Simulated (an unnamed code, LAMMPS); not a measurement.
**Glassy 75SiO2-10Al2O3-5Li2O-5CaO-5Cr2O3 (mol %) (130 atoms): a single point**

Aim: energy, forces, charges and density of states of glassy 75SiO2-10Al2O3-5Li2O-5CaO-5Cr2O3 (mol %) (130 atoms) at a fixed geometry.

Calculated with the unnamed code; Kohn-Sham DFT, LDA, PAW (set soft_2), plane waves.

## Step 1: The starting structure

The cell holds 130 atoms: 30 Si, 8 Al, 4 Li, 2 Ca, 4 Cr and 82 O. Cell: a = 11.939 Å, b = 11.939 Å, c = 11.939 Å, α = 90.0°, β = 90.0°, γ = 90.0°. 130 atoms (30 Si, 8 Al, 4 Li, 2 Ca, 4 Cr, 82 O) placed at random at 2.52 g/cm³, melted at 4000 K for 10 ps at fixed volume with the Morse and Coulomb pair potential with partial charges (Pedone, Malavasi, Menziani, Cormack and Segre, J. Phys. Chem. B 110, 11780 (2006)). Quenched from 4000 K to 300 K at 10 K/ps and fixed volume, held 10 ps at zero pressure, then minimised at fixed cell.

What the set-up can't give: The quench rate of 10 K/ps far exceeds what a furnace or splat quench reaches, so expect more defects and frozen-in strain than in a real sample. The starting topology of bonds comes from the classical model, and needn't be the one that DFT or experiment would give. Without a Hubbard term or exact exchange, open shells on Cr are likely too delocalised. Only the Γ point is sampled, in a cell whose shortest periodic width is 12 Å.

## Step 2: Making the structure

A classical potential supplies the starting structure, since it reaches far longer times than DFT.

This step: classical MD, Morse and Coulomb pair potential with partial charges (Pedone, Malavasi, Menziani, Cormack and Segre, J. Phys. Chem. B 110, 11780 (2006)) (LAMMPS 22 Jul 2025 - Update 4).

Input file in.lmp:

```
# melt-quench of Si30Al8Li4Ca2Cr4O82
units metal
atom_style charge
boundary p p p
region box block 0 12.0966 0 12.0966 0 12.0966
create_box 6 box
mass 1 28.0850   # Si
mass 2 26.9815   # Al
mass 3 6.9400   # Li
mass 4 40.0780   # Ca
mass 5 51.9961   # Cr
mass 6 15.9990   # O
create_atoms 1 random 30 802403 NULL overlap 1.5 maxtry 2000
create_atoms 2 random 8 802410 NULL overlap 1.5 maxtry 2000
create_atoms 3 random 4 802417 NULL overlap 1.5 maxtry 2000
create_atoms 4 random 2 802424 NULL overlap 1.5 maxtry 2000
create_atoms 5 random 4 802431 NULL overlap 1.5 maxtry 2000
create_atoms 6 random 82 802438 NULL overlap 1.5 maxtry 2000
pair_style hybrid/overlay pedone 5.5 coul/long 8.0
pair_coeff * * coul/long
pair_coeff 1 6 pedone 0.340554 2.006700 2.100000 1   # Si-O
pair_coeff 2 6 pedone 0.361581 1.900442 2.164818 0.9   # Al-O
pair_coeff 3 6 pedone 0.001114 3.429506 2.681360 1   # Li-O
pair_coeff 4 6 pedone 0.030211 2.241334 2.923245 5   # Ca-O
pair_coeff 5 6 pedone 0.399561 1.785079 2.340810 1   # Cr-O
pair_coeff 6 6 pedone 0.042395 1.379316 3.618701 22   # O-O
set type 1 charge 2.4
set type 2 charge 1.8
set type 3 charge 0.6
set type 4 charge 1.2
set type 5 charge 1.8
set type 6 charge -1.2
kspace_style pppm 1.0e-4
neigh_modify delay 0 every 1 check yes
# [... 22 lines left out ...]
thermo 1666
fix md all npt temp 300 300 0.2 iso 0 0 2
run 5000 post no
unfix md
thermo 100
min_style cg
minimize 0 1e-3 2000 20000
write_dump all custom glass.dump id type xs ys zs modify sort id
```

On the command line:

```
lmp -in in.lmp -log none -nocite
```

Numbers of over 12 decimals in the logs are rounded to 6 here.

Log:

```text
LAMMPS (22 Jul 2025 - Update 4)
Created orthogonal box = (0 0 0) to (12.0966 12.0966 12.0966)
Created 30 atoms
Created 8 atoms
Created 4 atoms
Created 2 atoms
Created 4 atoms
Created 82 atoms
PPPM initialization ...
  G vector (1/distance) = 0.39310738
  grid = 15 15 15
  estimated relative force accuracy = 3.5207147e-05
   Step          Time           Temp          PotEng         Press         Density
         0   0              0             -3.3827624      494844.74      2.5200012
        88   0.176          0             -15.592637     -31662.27       2.5200012
Minimization stats:
[... 38 lines left out ...]
    194922   389.844        306.02604     -15.782609      4561.8059      2.6191242
    196000   392            270.9386      -15.786627      5124.563       2.6211356
   Step          Time           Temp          PotEng         Press         Density
    196000   392            270.9386      -15.786567      5173.7005      2.6211356
    196017   392.034        270.9386      -15.823707      3207.6759      2.6211356
Minimization stats:
  Stopping criterion = linesearch alpha is zero
  Energy initial, next-to-last, final =
     -15.7865667908679  -15.8237074635194  -15.8237074635194
  Force two-norm initial, final = 15.270324 0.6253388
  Iterations, force evaluations = 17 67
```

## Step 3: Plane-wave single point

One self-consistent run at the given positions yields energy and forces.

Input file input.yaml:

```yaml
crystal:
  lattice:
    - [11.93898, 0.0, 0.0]
    - [0.0, 11.93898, 0.0]
    - [0.0, 0.0, 11.93898]
  atoms:
    - { symbol: Si, position: [0.43232, 0.98928, 0.44977] }
    - { symbol: Si, position: [0.71216, 0.19453, 0.17556] }
    - { symbol: Si, position: [0.68676, 0.30491, 0.5727] }
    - { symbol: Si, position: [0.3774, 0.9603, 0.69909] }
    - { symbol: Si, position: [0.34066, 0.56207, 0.51098] }
    - { symbol: Si, position: [0.08037, 0.25668, 0.25059] }
    - { symbol: Si, position: [0.8432, 0.24396, 0.9535] }
    - { symbol: Si, position: [0.03784, 0.00497, 0.20606] }
    - { symbol: Si, position: [0.05885, 0.86885, 0.43386] }
    - { symbol: Si, position: [0.37972, 0.34539, 0.7775] }
    - { symbol: Si, position: [0.69055, 0.93631, 0.40556] }
    - { symbol: Si, position: [0.02842, 0.62832, 0.77046] }
    - { symbol: Si, position: [0.48094, 0.35638, 0.44286] }
    - { symbol: Si, position: [0.32846, 0.18753, 0.30535] }
    - { symbol: Si, position: [0.54024, 0.05727, 0.87999] }
    - { symbol: Si, position: [0.23129, 0.52536, 0.89273] }
    - { symbol: Si, position: [0.93673, 0.45859, 0.33784] }
    - { symbol: Si, position: [0.44793, 0.57292, 0.04737] }
    - { symbol: Si, position: [0.20025, 0.93568, 0.00806] }
    - { symbol: Si, position: [0.90006, 0.0766, 0.75426] }
    - { symbol: Si, position: [0.61952, 0.61903, 0.86021] }
    - { symbol: Si, position: [0.83202, 0.15565, 0.40623] }
    - { symbol: Si, position: [0.81081, 0.57681, 0.14723] }
    - { symbol: Si, position: [0.68449, 0.71201, 0.52838] }
    - { symbol: Si, position: [0.3799, 0.81015, 0.14014] }
    - { symbol: Si, position: [0.57052, 0.97921, 0.11834] }
    - { symbol: Si, position: [0.22949, 0.16341, 0.87826] }
    - { symbol: Si, position: [0.46255, 0.70939, 0.67593] }
    - { symbol: Si, position: [0.98875, 0.86778, 0.86953] }
    - { symbol: Si, position: [0.08346, 0.33679, 0.00719] }
    - { symbol: Al, position: [0.08778, 0.48235, 0.55624] }
    - { symbol: Al, position: [0.68851, 0.49199, 0.41252] }
    [... 92 atom lines left out ...]
    - { symbol: O, position: [0.16276, 0.78447, 0.43399] }
    - { symbol: O, position: [0.81239, 0.43458, 0.37985] }
    - { symbol: O, position: [0.56743, 0.98785, 0.42209] }
    - { symbol: O, position: [0.36593, 0.64078, 0.61891] }
    - { symbol: O, position: [0.94935, 0.79359, 0.42952] }
    - { symbol: O, position: [0.56157, 0.57095, 0.97093] }
magnetization:
  spin_polarized: true
kpoints:
  mp_grid: { grid: [1, 1, 1] }
hamiltonian:
  xc: lda
scf:
  occupations: { method: fermi_dirac, width: 0.025 }
output:
  forces: true
  stress: true
  populations: true
  dos:
    method: { smearing: { sigma: 0.15 } }
    de: 0.1
    projected: { site_lists: { Al: [Al], Ca: [Ca], Cr: [Cr], Li: [Li], O: [O] } }
  eigenvalues: true
  write_density: true
  write_potential: true
  volumetric_format: npy
```

On the command line:

```
dft run input.yaml --threads 8 --pin off --max-ram 15872MiB --backend cpu --events-out ev --progress --plain --runs-dir out
```

Log:

```text
Engine: dft, aarch64-unknown-linux-gnu
Pseudopotentials: kind: paw
Pseudopotential: Si, paw, valence charge 4, recommended cutoff 420 eV (normal), Si.paw
Pseudopotential: Al, paw, valence charge 3, recommended cutoff 420 eV (normal), Al.paw
Pseudopotential: Li, paw, valence charge 3, recommended cutoff 420 eV (normal), Li.paw
Pseudopotential: Ca, paw, valence charge 10, recommended cutoff 420 eV (normal), Ca.paw
Pseudopotential: Cr, paw, valence charge 14, recommended cutoff 420 eV (normal), Cr.paw
Pseudopotential: O, paw, valence charge 6, recommended cutoff 420 eV (normal), O.paw
[... 3 lines on functional and potentials left out ...]
Crystal: 130 atoms, lattice volume = 1701.773 Å³
Basis set: ecut = 420 eV, 33371 PW (Γ)
Bands: 498, of which v1, the nominal top of the filled ones, is band 362 counted from 1 (361 counted from 0)
Symmetry: 1 space group operations
Space group: P1 (ITA 1), of the structure as read, at distance tolerance 1.2e-4 Å
Magnetic group: BNS 1.1 (UNI 1), of the structure as read, at distance tolerance 1.2e-4 Å
k-points: 1
[... 18 lines on functional and potentials left out ...]
Initial density: superposition of atomic densities (chi_scale 0.1, normalization cell, long waves 4 % of neutral atoms (reshape's long-wave potential 1.04 eV rms, cloud 2.42 Å wide))
Starting moments: Σ|m| = 12 μB on 4 of 130 sites
Initial wavefunctions: pseudopotential atomic-orbital guess
Functional: x = slater, c = lda
SCF iter   1: F=—  HF=-85770.896229 eV  |F-HF|=—  |Δ(HF+E_count)|=         —  Δρ=1.02e-1 (↑8.07e-2 ↓1.02e-1)  dr2=1.25e3  dr2_m=6.65e0  M=10.884 μB ∫|m|=11.539 μB  β_m=0.30  ethr=3.10e-3  ⟨swp⟩=8.0  Hψ=5141  notcnv=0  defer=213
preconditioner: auto → Kerker (q_TF=auto, 2.366 Å⁻¹)  [metal: Δε(μ)=0.012 eV  Ē_g=15.589 eV  σ=0.025 eV  W_gap=0.12  n_scr=388 (ndim 8)  ℏωp=23.4 eV  f_vac=0.069  D(μ)=67.06/eV (n_scr^D=514)]
spin=Collinear: Kerker preconditioning applied to the charge; magnetization (m = ρ↑ − ρ↓) channel mixes plain (no charge-response kernel on spin).
SCF iter   2: F=—  HF=-85757.083806 eV  |F-HF|=—  |Δ(HF+E_count)|=    1.38e1  Δρ=1.15e-1 (↑1.15e-1 ↓6.48e-2)  dr2=1.02e3  dr2_m=2.24e1  M=2.114 μB ∫|m|=3.072 μB  β_m=0.30  ethr=3.10e-3  ⟨swp⟩=5.0  Hψ=3224  notcnv=0  defer=239
preconditioner: auto → Resta (q_TF=auto, 2.366 Å⁻¹)  ε∞=3.2  [insulator: Δε(μ)=0.132 eV  Ē_g=15.771 eV  σ=0.025 eV  W_gap=0.87  n_scr=388 (ndim 8)  ℏωp=23.3 eV  f_vac=0.064  D(μ)=5.88/eV (n_scr^D=18)  ε∞_Penn≈3.2]
spin=Collinear: Resta preconditioning applied to the charge; magnetization (m = ρ↑ − ρ↓) channel mixes plain (no charge-response kernel on spin).
SCF iter   3: F=—  HF=-85698.033234 eV  |F-HF|=—  |Δ(HF+E_count)|=    5.91e1  Δρ=3.15e-2 (↑3.15e-2 ↓3.01e-2)  dr2=5.92e1  dr2_m=3.24e0  M=11.992 μB ∫|m|=12.276 μB  β_m=0.30  ethr=3.10e-3  ⟨swp⟩=3.0  Hψ=2410  notcnv=0  defer=255
SCF iter   4: F=—  HF=-85686.616746 eV  |F-HF|=—  |Δ(HF+E_count)|=    1.14e1  Δρ=2.34e-2 (↑2.34e-2 ↓1.83e-2)  dr2=2.79e1  dr2_m=1.88e0  M=12.000 μB ∫|m|=12.379 μB  β_m=1.00  ethr=3.10e-3  ⟨swp⟩=3.0  Hψ=1888  notcnv=0  defer=247
SCF iter   5: F=—  HF=-85688.436991 eV  |F-HF|=—  |Δ(HF+E_count)|=    1.82e0  Δρ=5.59e-2 (↑5.59e-2 ↓4.61e-2)  dr2=2.72e2  dr2_m=8.10e0  M=5.828 μB ∫|m|=7.352 μB  β_m=0.30  ethr=3.10e-3  ⟨swp⟩=3.5  Hψ=2286  notcnv=0  defer=249
SCF iter   6: F=—  HF=-85681.579387 eV  |F-HF|=—  |Δ(HF+E_count)|=    6.86e0  Δρ=3.67e-2 (↑3.67e-2 ↓1.21e-2)  dr2=5.80e1  dr2_m=4.23e0  M=12.000 μB ∫|m|=12.660 μB  β_m=0.30  ethr=3.10e-3  ⟨swp⟩=3.5  Hψ=2083  notcnv=0  defer=250
SCF iter   7: F=—  HF=-85682.406827 eV  |F-HF|=—  |Δ(HF+E_count)|=   8.27e-1  Δρ=4.36e-2 (↑4.36e-2 ↓1.12e-2)  dr2=7.36e1  dr2_m=6.99e0  M=11.975 μB ∫|m|=12.563 μB  β_m=0.30  ethr=3.10e-3  ⟨swp⟩=2.5  Hψ=1859  notcnv=0  defer=250
SCF iter   8: F=—  HF=-85680.124563 eV  |F-HF|=—  |Δ(HF+E_count)|=    2.28e0  Δρ=2.36e-2 (↑2.36e-2 ↓6.67e-3)  dr2=1.79e1  dr2_m=2.65e0  M=12.000 μB ∫|m|=12.566 μB  β_m=0.30  ethr=3.10e-3  ⟨swp⟩=2.5  Hψ=1906  notcnv=0  defer=247
SCF iter   9: F=—  HF=-85679.667500 eV  |F-HF|=—  |Δ(HF+E_count)|=   4.57e-1  Δρ=1.40e-2 (↑1.40e-2 ↓5.56e-3)  dr2=8.40e0  dr2_m=8.62e-1  M=12.000 μB ∫|m|=12.533 μB  β_m=0.30  ethr=2.47e-3  ⟨swp⟩=3.0  Hψ=1559  notcnv=0  defer=246
SCF iter  10: F=—  HF=-85679.595158 eV  |F-HF|=—  |Δ(HF+E_count)|=   7.23e-2  Δρ=1.50e-2 (↑1.50e-2 ↓4.49e-3)  dr2=4.36e0  dr2_m=1.31e0  M=12.000 μB ∫|m|=12.620 μB  β_m=0.30  ethr=1.16e-3  ⟨swp⟩=2.5  Hψ=790  notcnv=0  defer=246
[...]
spin-set hold released at iteration 10 (site moments contracting): the magnetisation degrees of freedom join the quasi-Newton model from the next iteration; the mixer history was flushed
[...]
SCF iter  22: F=—  HF=-85679.546597 eV  |F-HF|=—  |Δ(HF+E_count)|=   3.41e-4  Δρ=5.02e-4 (↑5.02e-4 ↓3.66e-5)  dr2=8.64e-3  dr2_m=9.86e-4  M=12.000 μB ∫|m|=12.687 μB  β_m=0.56  ethr=1.82e-6  ⟨swp⟩=1.0  Hψ=750  notcnv=0  defer=246
SCF iter  23: F=—  HF=-85679.545899 eV  |F-HF|=—  |Δ(HF+E_count)|=   6.98e-4  Δρ=2.34e-4 (↑2.34e-4 ↓2.00e-5)  dr2=2.31e-3  dr2_m=2.21e-4  M=12.000 μB ∫|m|=12.687 μB  β_m=0.61  ethr=1.19e-6  ⟨swp⟩=2.0  Hψ=774  notcnv=0  defer=246
SCF iter  24: F=—  HF=-85679.545674 eV  |F-HF|=—  |Δ(HF+E_count)|=   2.25e-4  Δρ=1.37e-4 (↑1.37e-4 ↓2.27e-5)  dr2=6.77e-4  dr2_m=6.98e-5  M=12.000 μB ∫|m|=12.687 μB  β_m=0.54  ethr=3.19e-7  ⟨swp⟩=2.5  Hψ=761  notcnv=0  defer=246
SCF iter  25: F=—  HF=-85679.545586 eV  |F-HF|=—  |Δ(HF+E_count)|=   8.79e-5  Δρ=1.31e-4 (↑1.31e-4 ↓2.45e-5)  dr2=5.71e-4  dr2_m=5.90e-5  M=12.000 μB ∫|m|=12.687 μB  β_m=0.44  ethr=9.35e-8  ⟨swp⟩=2.0  Hψ=1461  notcnv=0  defer=246
SCF iter  26: F=—  HF=-85679.545569 eV  |F-HF|=—  |Δ(HF+E_count)|=   1.71e-5  Δρ=5.48e-5 (↑5.48e-5 ↓1.32e-5)  dr2=9.20e-5  dr2_m=9.07e-6  M=12.000 μB ∫|m|=12.686 μB  β_m=0.40  ethr=7.88e-8  ⟨swp⟩=2.0  Hψ=1411  notcnv=0  defer=246
SCF iter  27: F=—  HF=-85679.545561 eV  |F-HF|=—  |Δ(HF+E_count)|=   7.33e-6  Δρ=2.40e-5 (↑2.40e-5 ↓5.47e-6)  dr2=2.22e-5  dr2_m=2.08e-6  M=12.000 μB ∫|m|=12.686 μB  β_m=0.37  ethr=1.27e-8  ⟨swp⟩=2.0  Hψ=888  notcnv=0  defer=246
SCF iter  28: F=—  HF=-85679.545560 eV  |F-HF|=—  |Δ(HF+E_count)|=   1.70e-6  Δρ=6.38e-6 (↑6.38e-6 ↓3.52e-6)  dr2=1.11e-6  dr2_m=1.85e-7  M=12.000 μB ∫|m|=12.686 μB  β_m=0.37  ethr=3.07e-9  ⟨swp⟩=1.5  Hψ=761  notcnv=0  defer=246
SCF iter  29: F=—  HF=-85679.545560 eV  |F-HF|=—  |Δ(HF+E_count)|=   1.19e-7  Δρ=5.24e-6 (↑5.24e-6 ↓1.97e-6)  dr2=1.06e-6  dr2_m=9.12e-8  M=12.000 μB ∫|m|=12.686 μB  β_m=0.33  ethr=1.53e-10  ⟨swp⟩=2.0  Hψ=1462  notcnv=0  defer=246
SCF iter  30: F=—  HF=-85679.545560 eV  |F-HF|=—  |Δ(HF+E_count)|=   7.35e-9  Δρ=1.88e-6 (↑1.88e-6 ↓9.67e-7)  dr2=1.44e-7  dr2_m=1.36e-8  M=12.000 μB ∫|m|=12.686 μB  β_m=0.40  ethr=1.46e-10  ⟨swp⟩=2.0  Hψ=1110  notcnv=0  defer=246
SCF iter  31: F=-85679.545560 eV  HF=-85679.545560 eV  |F-HF|=1.47e-8  |Δ(HF+E_count)|=   4.41e-8  Δρ=1.27e-6 (↑1.27e-6 ↓6.00e-7)  dr2=5.34e-8  dr2_m=6.25e-9  M=12.000 μB ∫|m|=12.686 μB  ethr=1.38e-11  ⟨swp⟩=21.5  Hψ=9123  notcnv=0
SCF 1 converged in 31 iterations: F = -85679.545560 eV  dr2 = 5.34e-8
  greatest PAW one-centre occupation: 1.000 electrons in one spin orbital (limit 2), on the Cr atom at site 44 (counted from 0), in its partial waves of l = 0
SCF converged after 31 iterations
Magnetization: 12.0000 μB (368.0000 up, 356.0000 down)
Absolute magnetization: 12.7221 μB (∫|ρ↑−ρ↓|, with the PAW one-centre terms)
Spin contamination: 0.1229 ħ² per cell (⟨S²⟩ above its minimum at these occupations)
Per-site moments (μB) at R_I (Å): [(2.6858478916337173e-5, 0.650233), (3.2997007070429185e-5, 0.655667), (0.000704269, 0.633011), (0.00153014, 0.640265), (-9.863769190093102e-7, 0.638996), [...]
Free energy (F): -85679.545560 eV
Harris-Foulkes:  -85679.545560 eV  (|F-HF|=1.47e-8)
Internal energy: -85679.531700 eV  (E = F + TS)
E sigma→0 (E₀):  -85679.538630 eV
Entropy (-TS):   -0.013859 eV (-0.107 meV/atom)
Fermi energy:    5.000156 eV
--- Per-component energies (eV) ---
  E_band       = -4818.422804
  E_kinetic    = 18105.184453
  E_local      = -59829.319919  (includes V_loc(G=0)·N_el)
  E_nonlocal   = 5304.289103
  E_hartree    = 23214.797878
  E_xc         = -8807.873702
  E_vxc        = -10449.807722  (∫ρ·V_xc dr)
  E_paw        = -36562.733158  (= ΣΔE_a)
  E_vpaw       = -4378.560874  (= ΣTr[D̂ρ^β])
  E_aug_tail   = 0.216375  (compensation charges beyond the density's cutoff)
  E_ewald      = -27117.042776
  E_core_change = 12.950046  (= ΣΔE_core)
  E_smearing   = -0.013859  (= −TS)
  E_closure    = 0.000000  (closes the sum)
  Σ components = -85679.545560   (vs F -85679.545560, Δ=0.00e0)
--- Forces (eV/Å), atoms counted from 1 ---
  atom   1  Si    -0.04521157    -1.40091647     0.37806907
  atom   2  Si    -0.34088841    -0.19306015    -0.20090965
  atom   3  Si    -0.69080345     1.89127927    -1.04392732
  atom   4  Si     1.07598985    -0.36182119    -0.82420816
  atom   5  Si     0.79550030     0.78340730    -0.45004389
  atom   6  Si     0.00084960    -0.00178786    -1.33235370
  atom   7  Si     0.60866673     0.02556232    -0.00243616
  atom   8  Si     0.92978803    -0.17873512     0.56503008
  atom   9  Si    -0.28079655    -0.73571861    -0.10596668
  atom  10  Si    -1.21110564    -1.08485983     1.24050930
  atom  11  Si    -0.76850210     0.48967380    -0.12348058
  atom  12  Si    -0.51665185    -0.86115793     0.81704130
  atom  13  Si     0.97057530     0.58723644    -0.33703929
  atom  14  Si     1.03388583     0.21709670    -0.41726217
[...]
atom 129  O     -0.59612813    -0.44535063     1.00878413
  atom 130  O     -0.28191927    -0.59663877     0.61694286
  max |Σ_I F_I| component: 2.62e-4 eV/Å
--- Stress (GPa, compression-positive) ---
       -2.159619       0.805489      -0.627283
        0.805491      -1.153055       0.190420
       -0.627284       0.190418       1.299659
  P = ⅓ Tr σ = -0.6710 GPa (-6.710 kbar)
--- Band table (eV) ---
  k-point 0 ↑: bands = ["-68.1424", "-67.9618", "-67.8827", "-67.5037", [... 482 levels ...], "13.3140", "13.3475", "13.4010", "13.4043", "13.4157", "13.4698", "13.4900", "13.5159", "13.5482", "13.5737", "13.6340", "13.6632"]
  k-point 0 ↓: bands = ["-65.3878", "-65.1852", "-64.9153", "-64.7113", [... 482 levels ...], "13.3420", "13.3807", "13.4227", "13.4445", "13.4575", "13.5040", "13.5218", "13.5663", "13.5960", "13.6125", "13.6649", "13.7099"]
--- Löwdin populations: 130 sites ---
  site symbol       q [e]    m [muB]
     0     Si      2.2726     0.0003
     1     Si      2.2597     0.0005
     2     Si      2.2865     0.0097
[...]
129      O      6.7746     0.0001
  spilling = 0.012032 (of n_electrons = 724.000000)
```

It took 30 min on 8 threads of Arm Neoverse N1, shared host; peak memory 4.2 GiB.

In the SCF lines HF is the Harris–Foulkes energy and dr2 the Hartree energy of the density residual, in eV; the loop may stop once dr2 is under the threshold and the program's other checks hold. Hψ counts applications of the Hamiltonian.

The program notes that the stability of the SCF solution was not settled.

The run gave:

```
free energy                             : -85679.5456 eV
free energy per atom                    : -659.0734 eV/atom
SCF cycles                              : 31
pressure                                : -0.671 GPa
r.m.s. force component                  : 0.7121 eV/Å
longest force                           : 2.695 eV/Å
Fermi energy                            : 5 eV
levels partly filled by over 2 per cent : 2
total moment                            : 12 μB
absolute moment                         : 12.72 μB
spilling of the projection              : 0.01203
```

Neighbours are counted within 2.08 Å (O-Si), 2.23 Å (O-Al), 2.62 Å (O-Cr), 2.48 Å (O-Li), 2.93 Å (O-Ca).

Length of the force by element and coordination:

```csv
element,coordination,atoms,mean length of the force (eV/Å),spread,least,most
Al,all,8,0.910,0.454,0.341,1.91
Ca,all,2,1.12,0.162,0.956,1.28
Cr,all,4,1.58,0.344,1.02,1.94
Cr,4,1,1.02,0,1.02,1.02
Cr,5,2,1.83,0.109,1.73,1.94
Cr,6,1,1.63,0,1.63,1.63
Li,all,4,0.577,0.183,0.289,0.799
Li,2,1,0.603,0,0.603,0.603
Li,4,3,0.568,0.211,0.289,0.799
O,all,82,1.03,0.558,0.248,2.69
O,2,48,0.855,0.426,0.248,2.44
O,3,34,1.28,0.624,0.374,2.69
Si,all,30,1.36,0.459,0.300,2.27
```

Löwdin charges by element and coordination (they lack the spilled electrons, 0.067 e an atom on average):

```csv
element,coordination,atoms,mean charge (e),spread,least,most
Al,all,8,1.30,0.0259,1.25,1.34
Ca,all,2,1.79,0.0084,1.78,1.79
Cr,all,4,1.28,0.0228,1.25,1.32
Cr,4,1,1.32,0,1.32,1.32
Cr,5,2,1.27,0.0173,1.25,1.29
Cr,6,1,1.28,0,1.28,1.28
Li,all,4,0.819,0.0179,0.789,0.836
Li,2,1,0.826,0,0.826,0.826
Li,4,3,0.817,0.02,0.789,0.836
O,all,82,-0.797,0.0506,-0.977,-0.654
O,2,48,-0.782,0.0422,-0.971,-0.654
O,3,34,-0.820,0.0531,-0.977,-0.734
Si,all,30,1.72,0.0344,1.60,1.78
```

Magnetic moments by element and coordination:

```
element  coordination  atoms  mean moment (μB)  spread    least    most
     Al           all      8            5.0e-4  6.0e-4        0  0.0019
     Ca           all      2            0.0017  0.0017        0  0.0034
     Cr           all      4              2.26  0.0692     2.17    2.36
     Cr             4      1              2.17       0     2.17    2.17
     Cr             5      2              2.29  0.0648     2.23    2.36
     Cr             6      1              2.27       0     2.27    2.27
     Li           all      4            3.0e-4  3.0e-4        0  9.0e-4
     Li             2      1                 0       0        0       0
     Li             4      3            4.0e-4  4.0e-4        0  9.0e-4
      O           all     82            0.0024  0.0099  -0.0413  0.0533
      O             2     48           -1.0e-4  0.0066  -0.0413  0.0161
      O             3     34            0.0059  0.0123  -0.0087  0.0533
     Si           all     30            6.0e-4  8.0e-4        0  0.0036
```

[end of part 1 of 2]

[Logs are printed without paths, hosts, clocks, repeated set-up lines and the standing remarks that a program may print on its own settings, such as how far it seeks lower states.]

[Hosts, paths, dates, database ids (printed as entryN), source tags and the programs' standing remarks are cut or masked in the printed files.]
